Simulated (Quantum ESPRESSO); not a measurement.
# Li2CuO2 with and without spin polarisation, part 2 of 2

Does Li2CuO2 keep a moment from a parallel start?

Quantum ESPRESSO 7.5; LDA with U = 7.5 eV on Cu d (ortho-atomic projectors); plane waves with GBRV 1.5 LDA potentials, no spin-orbit coupling.

So far, absolute magnetization (μB): step 2 (run 1 (ferro +)) 1.09.

### Step 3. Start 2: no spin polarisation

Input file pw.in:

```
&CONTROL
  calculation = 'scf'
  prefix = 'pwscf'
  outdir = './tmp'
  pseudo_dir = './pseudo'
  disk_io = 'nowf'
/
&SYSTEM
  ibrav = 0
  celldm(1) = 8
  nat = 5
  ntyp = 3
  ecutwfc = 40
  ecutrho = 280
  nbnd = 27
  occupations = 'smearing'
  smearing = 'fd'
  degauss = 0.00734986
/
&ELECTRONS
  conv_thr = 1d-08
  electron_maxstep = 150
  mixing_beta = 0.3
/
ATOMIC_SPECIES
Li      6.9400 li_lda_v1.4.uspp.F.UPF
Cu     63.5460 cu_lda_v1.2.uspp.F.UPF
O      15.9990 o_lda_v1.2.uspp.F.UPF
CELL_PARAMETERS alat
   0.7680614671717   -0.3388361616972    0.0000000000000
   0.7680614671717    0.3388361616972    0.0000000000000
  -0.2859559555518    0.0000000000000    1.2175632977477
ATOMIC_POSITIONS crystal
Li      0.1720080000    0.1720080000    0.6466160000
Li      0.8279920000    0.8279920000    0.3533840000
Cu      0.5000000000    0.5000000000    0.0000000000
O       0.1054550000    0.1054550000    0.2568300000
O       0.8945450000    0.8945450000    0.7431700000
K_POINTS automatic
8 8 4 0 0 0
HUBBARD {ortho-atomic}
U Cu-3d 7.5000
```

Started as:

```sh
$ OMP_NUM_THREADS=1 mpirun -n 4 pw.x -nk 4 -in pw.in > pw.out
```

The log of the run:

```text
[banner, memory and clock lines left out]
Program PWSCF v.7.5 starts

     Message from routine setup:
     using ibrav=0 with symmetry is DISCOURAGED, use correct ibrav instead

     bravais-lattice index     =            0
     lattice parameter (alat)  =       8.0000  a.u.
     unit-cell volume          =     324.4720 (a.u.)^3
     number of atoms/cell      =            5
     number of atomic types    =            3
     number of electrons       =        37.00
     number of Kohn-Sham states=           27
     kinetic-energy cutoff     =      40.0000  Ry
     charge density cutoff     =     280.0000  Ry
     scf convergence threshold =      1.0E-08
     mixing beta               =       0.3000
     number of iterations used =            8  plain     mixing
     Exchange-correlation= SLA  PZ   NOGX NOGC
                           (   1   1   0   0   0   0   0)
     Hubbard projectors: ortho-atomic
     Hubbard parameters of DFT+U (Dudarev formulation) in eV:
     U(Cu-3d) =  7.5000

     Internal variables: lda_plus_u =T, lda_plus_u_kind = 0

     Internal variables: orbital_resolved =F, hub_pot_fix =F, apply_U = F

     celldm(1)=   8.000000  celldm(2)=   0.000000  celldm(3)=   0.000000
     celldm(4)=   0.000000  celldm(5)=   0.000000  celldm(6)=   0.000000

     crystal axes: (cart. coord. in units of alat)
               a(1) = (   0.768061  -0.338836   0.000000 )
               a(2) = (   0.768061   0.338836   0.000000 )
               a(3) = (  -0.285956   0.000000   1.217563 )

     reciprocal axes: (cart. coord. in units 2 pi/alat)
               b(1) = (  0.650990 -1.475639  0.152891 )
               b(2) = (  0.650990  1.475639  0.152891 )
               b(3) = ( -0.000000  0.000000  0.821313 )

     PseudoPot. # 1 for Li read from file:
     li_lda_v1.4.uspp.F.UPF
     Pseudo is Ultrasoft, Zval =  3.0

     PseudoPot. # 2 for Cu read from file:
     cu_lda_v1.2.uspp.F.UPF
     Pseudo is Ultrasoft + core correction, Zval = 19.0

     PseudoPot. # 3 for O  read from file:
     o_lda_v1.2.uspp.F.UPF
     Pseudo is Ultrasoft + core correction, Zval =  6.0

     atomic species   valence    mass     pseudopotential
     Li                3.00     6.94000     Li( 1.00)
     Cu               19.00    63.54600     Cu( 1.00)
     O                 6.00    15.99900     O ( 1.00)

      4 Sym. Ops., with inversion, found

   Cartesian axes

     site n.     atom                  positions (alat units)
         1        Li     tau(   1) = (   0.0793217   0.0000000   0.7872959  )
         2        Li     tau(   2) = (   1.1708452  -0.0000000   0.4302674  )
         3        Cu     tau(   3) = (   0.7680615   0.0000000   0.0000000  )
         4        O      tau(   4) = (   0.0885498  -0.0000000   0.3127068  )
         5        O      tau(   5) = (   1.1616172  -0.0000000   0.9048565  )

     number of k points=    78  Fermi-Dirac smearing, width (Ry)=  0.0073
                       cart. coord. in units 2pi/alat
        k(    1) = (   0.0000000   0.0000000   0.0000000), wk =   0.0078125
        k(    2) = (   0.0000000   0.0000000   0.2053281), wk =   0.0156250
        k(    3) = (   0.0000000   0.0000000  -0.4106563), wk =   0.0078125
        k(    4) = (   0.0813737   0.1844549   0.0191114), wk =   0.0312500
        k(    5) = (   0.0813737   0.1844549   0.2244395), wk =   0.0312500
        [... 73 further k-points ...]

     Dense  grid:    25659 G-vectors     FFT dimensions: (  36,  36,  54)

     Smooth grid:    11103 G-vectors     FFT dimensions: (  27,  27,  45)

     Check: negative core charge=   -0.000003

     Initial potential from superposition of free atoms

     starting charge      35.0985, renormalised to      37.0000

     STARTING HUBBARD OCCUPATIONS:

     =================== HUBBARD OCCUPATIONS ===================
     ------------------------ ATOM    3 ------------------------
     Tr[ns(  3)] =   8.00000
     [... lines left out ...]
     Number of occupied Hubbard levels =    8.0000

     Atomic wfc used for Hubbard projectors are orthogonalized

     Starting wfcs are   31 randomized atomic wfcs

     Self-consistent Calculation

     iteration #  1     ecut=    40.00 Ry     beta= 0.30
     Davidson diagonalization with overlap
     ethr =  1.00E-02,  avg # of iterations =  3.6

     =================== HUBBARD OCCUPATIONS ===================
     ------------------------ ATOM    3 ------------------------
     Tr[ns(  3)] =   6.03271
     [... lines left out ...]
     Number of occupied Hubbard levels =    6.0327

     total energy              =    -490.59081503 Ry
     estimated scf accuracy    <      15.94945675 Ry

     iteration #  2     ecut=    40.00 Ry     beta= 0.30
     Davidson diagonalization with overlap
     ethr =  1.00E-02,  avg # of iterations =  3.0

     total energy              =    -496.32747541 Ry
     estimated scf accuracy    <       8.35485515 Ry

     [... further iterations left out ...]

     iteration # 14     ecut=    40.00 Ry     beta= 0.30
     Davidson diagonalization with overlap
     ethr =  2.19E-10,  avg # of iterations =  1.1

     total energy              =    -496.77650416 Ry
     estimated scf accuracy    <       0.00000003 Ry

     iteration # 15     ecut=    40.00 Ry     beta= 0.30
     Davidson diagonalization with overlap
     ethr =  8.10E-11,  avg # of iterations =  2.0

     End of self-consistent calculation

     =================== HUBBARD OCCUPATIONS ===================
     ------------------------ ATOM    3 ------------------------
     Tr[ns(  3)] =   9.39314
     [... lines left out ...]
     Number of occupied Hubbard levels =    9.3931
     [... lines left out ...]
     the Fermi energy is     6.3670 ev

!    total energy              =    -496.77650417 Ry
     estimated scf accuracy    <          1.2E-10 Ry
     smearing contrib. (-TS)   =      -0.00638130 Ry
     internal energy E=F+TS    =    -496.77012287 Ry

     The total energy is F=E-TS. E is the sum of the following terms:
     one-electron contribution =    -430.10689517 Ry
     hartree contribution      =     228.42801245 Ry
     xc contribution           =     -59.22333561 Ry
     ewald contribution        =    -236.00914791 Ry
     Hubbard energy            =       0.14124338 Ry

     convergence has been achieved in  15 iterations
```

Run time: 13 s. Hardware: 4 MPI ranks of Intel Xeon 6975P-C (Granite Rapids), shared host; peak memory 0.4 GiB; 51 s of CPU time.

This step gave:

```yaml
smearing_term_ts: 0.08682 eV
final_state: non-magnetic (no spin polarisation)
```

### Step 4. An input with a fault

One input was spoiled on purpose, to see how the program answers.

pw.in: that of step 3 with these lines changed.

```diff
@@ -9,3 +9,2 @@
   ibrav = 0
-  celldm(1) = 8
   nat = 5
@@ -14,3 +13,3 @@
   ecutrho = 280
-  nbnd = 27
+  nbnd = 28
   occupations = 'smearing'
@@ -18,2 +17,7 @@
   degauss = 0.00734986
+  nspin = 2
+  tot_magnetization = 400
+  starting_magnetization(1) = 0
+  starting_magnetization(2) = 0.0526
+  starting_magnetization(3) = 0
 /
@@ -21,3 +25,3 @@
   conv_thr = 1d-08
-  electron_maxstep = 150
+  electron_maxstep = 50
   mixing_beta = 0.3
@@ -28,6 +32,6 @@
 O      15.9990 o_lda_v1.2.uspp.F.UPF
-CELL_PARAMETERS alat
-   0.7680614671717   -0.3388361616972    0.0000000000000
-   0.7680614671717    0.3388361616972    0.0000000000000
-  -0.2859559555518    0.0000000000000    1.2175632977477
+CELL_PARAMETERS angstrom
+   3.2515250000   -1.4344350000    0.0000000000
+   3.2515250000    1.4344350000    0.0000000000
+  -1.2105710000    0.0000000000    5.1544540000
 ATOMIC_POSITIONS crystal
```

The log of the run:

```text
     [... lines left out ...]
Program PWSCF v.7.5 starts
     [... lines left out ...]
     Error in routine setup (1):
     too few spin up bands
 %%%%%%%%%%%%%%%%%%%%%%%%%%%%%%%%%%%%%%%%%%%%%%%%%%%%%%%%%%%%%%%%%%%%%%%%%%%%%%
     stopping ...
```

Run time: 0.92 s. Hardware: 4 MPI ranks; peak memory 0.04 GiB.

The input was rejected at the start.

The program's message: “setup (1): too few spin up bands”

The fault put into the input: tot_magnetization larger than the electron count.

### Step 5. Ranking

An order is kept where moments of 0.15 μB or more survive with the typed signs; meshes match where a doubled cell samples the same k points as the first cell.

Orders:

```csv
start,final state,typed order kept,energy over the lowest (meV a seeded atom),largest site moment (μB),net moment (μB a cell of the first run),mesh matched,CPU time (s)
ferro +,ferromagnetic,yes,0,0.6565,0.9998,yes,105.3
no spin polarisation,non-magnetic,-,450.8,0,0,yes,51.47
```

### Step 6. Occupations of the corrected shells in the lowest state

Occupations of the Hubbard shells:

```csv
block,type,shell,spin,electrons,occupation numbers
3,Cu,3d,up,4.93,0.970 0.986 0.988 0.991 0.995
3,Cu,3d,down,4.292,0.370 0.964 0.983 0.986 0.989
```

### Step 7. What came out

```
state found                              : ferromagnetic (from ferro +)
largest site moment                      : 0.657 μB
state without moments (under the same U) : 451 meV a seeded atom higher
```

Under a U the spinless run pays the Hubbard penalty of a partly filled shell, so its energy overstates what forming the moments gains. No opposed start was run, so this says nothing of the order that the crystal takes. Energies are free energies at an electronic temperature of 1160 K, which lowers moments and differences where the moments are itinerant.

[Logs and program files are shortened in this print: banners, set-up blocks, solver, clock and traceback lines can be left out without a mark of their own.]

[Logs are printed without paths, hosts, clocks, repeated set-up lines and the standing remarks that a program may print on its own settings, such as how far it seeks lower states.]

[Hosts, paths, dates, database ids (printed as entryN), source tags and the programs' standing remarks are cut or masked in the printed files.]

[Where a cell is said to come from a database of computed structures, the database is the Materials Project.]
